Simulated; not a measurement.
**GdIn5Rh: which magnetic order is lowest**

A self-consistent run ends on one state, which hangs on the start. Several orders of GdIn5Rh are therefore started and their energies compared.

Method: PBE with U = 4.8 eV on Gd f; plane-wave spin-polarised DFT, collinear, default PAW files, self-consistent single point.

Report form: the programs' logs are mostly left out.

## (1) Set-up

The structure is tetragonal, space group P4/mmm (No. 123). Conventional cell: a = 4.646 Å, b = 4.646 Å, c = 7.472 Å, α = 90.00°, β = 90.00°, γ = 90.00°. Gd has 12 In at 3.24 to 3.29 Å nearest. Nearest to In lie 2 Rh at 2.75 Å and 7 In at 2.96 to 3.29 Å and 2 Gd at 3.24 Å. Nearest to In lie 8 In at 3.24 Å and 4 Gd at 3.29 Å. Rh has 8 In at 2.75 Å nearest. Farther neighbours are not listed.

## (2) Order 1, typed as ferro +

The first start has every moment pointing the same way.

input.yaml

```yaml
crystal:
  lattice:
    - [4.64585129, 0.0, 0.0]
    - [0.0, 4.64585129, 0.0]
    - [0.0, 0.0, 7.47232489]
  atoms:
    - { symbol: Gd, position: [0.0, 0.0, 0.0], spin: 7.0 }
    - { symbol: In, position: [0.0, 0.5, 0.30212564] }
    - { symbol: In, position: [0.0, 0.5, 0.69787436] }
    - { symbol: In, position: [0.5, 0.0, 0.30212564] }
    - { symbol: In, position: [0.5, 0.0, 0.69787436] }
    - { symbol: In, position: [0.5, 0.5, 0.0] }
    - { symbol: Rh, position: [0.0, 0.0, 0.5] }
magnetization:
  spin_polarized: true
kpoints:
  mp_grid: { grid: [10, 10, 6] }
hamiltonian:
  xc: pbe
  hubbard:
    sites: [{ species: Gd, l: f, u_eff: 4.8 }]
    projectors: ortho-atomic
scf:
  occupations: { method: fermi_dirac, width: 0.1 }
  lower_state_search: "off"
checkpoint:
  write: ground.run
  compress: false
  write_wavefunctions: false
  write_every: 100000
```

The run is started by

```
> dft run input.yaml --threads 4 --pin off --max-ram 8192MiB --backend cpu --events-out ev --progress --plain --runs-dir out
```

Wall time 95 s (4 threads of Arm Neoverse V1, shared host); peak memory 1.7 GiB; 5.9 min of CPU time.

Site moment by atom:

```csv
atom,site moment (μB)
Gd1,7.13
In2,-0.01
In3,-0.01
In4,-0.01
In5,-0.01
In6,-0.02
Rh7,-0.02
```

The run ends ferromagnetic, with moments up to 7.13 μB.

## (3) Run 2 (antiferro q=(1/2,1/2,0) +−)

Wavevectors q are in fractions of the reciprocal vectors of the first cell as typed.

Opposed moments come next; the k mesh has the same density, so that energies compare.

The cell is doubled to 14 atoms to hold this order.

input.yaml, the sections that differ from step 2:

```yaml
crystal:
  lattice:
    - [9.29170258, 0.0, 0.0]
    - [4.64585129, 4.64585129, 0.0]
    - [0.0, 0.0, 7.47232489]
  atoms:
    - { symbol: Gd, position: [0.0, 0.0, 0.0], spin: 7.0 }
    - { symbol: Gd, position: [0.5, 0.0, 0.0], spin: -7.0 }
    - { symbol: In, position: [0.75, 0.5, 0.30212564] }
    - { symbol: In, position: [0.25, 0.5, 0.30212564] }
    - { symbol: In, position: [0.75, 0.5, 0.69787436] }
    - { symbol: In, position: [0.25, 0.5, 0.69787436] }
    - { symbol: In, position: [0.25, 0.0, 0.30212564] }
    - { symbol: In, position: [0.75, 0.0, 0.30212564] }
    - { symbol: In, position: [0.25, 0.0, 0.69787436] }
    - { symbol: In, position: [0.75, 0.0, 0.69787436] }
    - { symbol: In, position: [0.0, 0.5, 0.0] }
    - { symbol: In, position: [0.5, 0.5, 0.0] }
    - { symbol: Rh, position: [0.0, 0.0, 0.5] }
    - { symbol: Rh, position: [0.5, 0.0, 0.5] }
kpoints:
  mp_grid: { grid: [5, 10, 6] }
# magnetization, hamiltonian, scf, checkpoint: as in step 2
```

Wall time 97 s (4 threads); peak memory 3.6 GiB.

Site moment by atom:

```csv
atom,site moment (μB)
Gd1,7.15
Gd2,-7.15
In3,0.00
In4,0.00
In5,0.00
In6,0.00
In7,0.00
In8,0.00
In9,0.00
In10,0.00
In11,0.00
In12,0.00
Rh13,0.01
Rh14,-0.01
```

The run ends antiferromagnetic, with moments up to 7.15 μB, 0.651 meV an atom below the first run in free energy.

## (4) Run 3 (antiferro q=(0,1/2,0) +−)

The density is converged from the given moments; the state reached depends on that start.

This order needs a doubled cell of 14 atoms.

This run holds the same structure in another cell (a 9.292 → 4.646 Å, b 6.570 → 9.292 Å, γ 45.0 → 90.0°).

input.yaml, the sections that differ from step 3:

```yaml
crystal:
  lattice:
    - [4.64585129, 0.0, 0.0]
    - [0.0, 9.29170258, 0.0]
    - [0.0, 0.0, 7.47232489]
  atoms:
    - { symbol: Gd, position: [0.0, 0.0, 0.0], spin: 7.0 }
    - { symbol: Gd, position: [0.0, 0.5, 0.0], spin: -7.0 }
    - { symbol: In, position: [0.0, 0.25, 0.30212564] }
    - { symbol: In, position: [0.0, 0.75, 0.30212564] }
    - { symbol: In, position: [0.0, 0.25, 0.69787436] }
    - { symbol: In, position: [0.0, 0.75, 0.69787436] }
    - { symbol: In, position: [0.5, 0.0, 0.30212564] }
    - { symbol: In, position: [0.5, 0.5, 0.30212564] }
    - { symbol: In, position: [0.5, 0.0, 0.69787436] }
    - { symbol: In, position: [0.5, 0.5, 0.69787436] }
    - { symbol: In, position: [0.5, 0.25, 0.0] }
    - { symbol: In, position: [0.5, 0.75, 0.0] }
    - { symbol: Rh, position: [0.0, 0.0, 0.5] }
    - { symbol: Rh, position: [0.0, 0.5, 0.5] }
kpoints:
  mp_grid: { grid: [10, 5, 6] }
# magnetization, hamiltonian, scf, checkpoint: as in step 3
```

It took 2.4 min on 4 threads; peak memory 4.5 GiB.

Site moment by atom:

```csv
atom,site moment (μB)
Gd1,7.16
Gd2,-7.16
In3,0.00
In4,0.00
In5,0.00
In6,0.00
In7,-0.01
In8,0.01
In9,-0.01
In10,0.01
In11,0.00
In12,0.00
Rh13,0.01
Rh14,-0.01
```

The run ends antiferromagnetic, with moments up to 7.16 μB, 1.28 meV an atom below the first run in free energy.

## (5) Ranking

Lowest of the starts tried; no proof of the ground state. Ranking, by row:

```csv
typed order,final state,order kept,energy over the lowest (meV an atom),energy (meV a magnetic atom),largest moment (μB),net moment (μB a cell),atoms
"antiferro q=(0,1/2,0) +-",antiferromagnetic,yes,0,0,7.157,0,14
"antiferro q=(1/2,1/2,0) +-",antiferromagnetic,yes,0.63,4.411,7.148,0,14
ferro +,ferromagnetic,yes,1.281,8.97,7.126,7.116,7
```

## (6) What came out

| Property | Result |
| --- | --- |
| lowest state found | antiferromagnetic (typed antiferro q=(0,1/2,0) +−) |
| largest site moment in that state | 7.16 μB |
| net moment a cell in that state | 0 μB |
| next state | antiferromagnetic, 4.41 meV a magnetic atom higher |

Of the runs that finished, the antiferromagnetic state from the start «antiferro q=(0,1/2,0) +−» lies lowest, with moments up to 7.16 μB, 4.4 meV a magnetic atom below the next, another antiferromagnetic state. The moments on Gd change by no more than 1 % between the orders, so they keep their size.

To bear in mind: Only free energies at a smearing of 0.1 eV are compared; with states at the Fermi level the differences shift at zero width. Only 3 distinct collinear end states were compared; further patterns, canted and longer-period orders are not in the ranking. The cell is a computed entry of a database, at its computed volume; whether it is the phase that this substance takes at low temperature was not checked, so the results belong to this structure alone. The program's own search for lower states was off in the run that this rests on. The 4f shell is half filled, so it carries no orbital moment to first order.

[Logs and program files are shortened in this print: banners, set-up blocks, solver, clock and traceback lines can be left out without a mark of their own.]

[Logs are printed without paths, hosts, clocks, repeated set-up lines and the standing remarks that a program may print on its own settings, such as how far it seeks lower states.]

[Hosts, paths, dates, database ids (printed as entryN), source tags and the programs' standing remarks are cut or masked in the printed files.]

[Where a cell is said to come from a database of computed structures, the database is the Materials Project.]
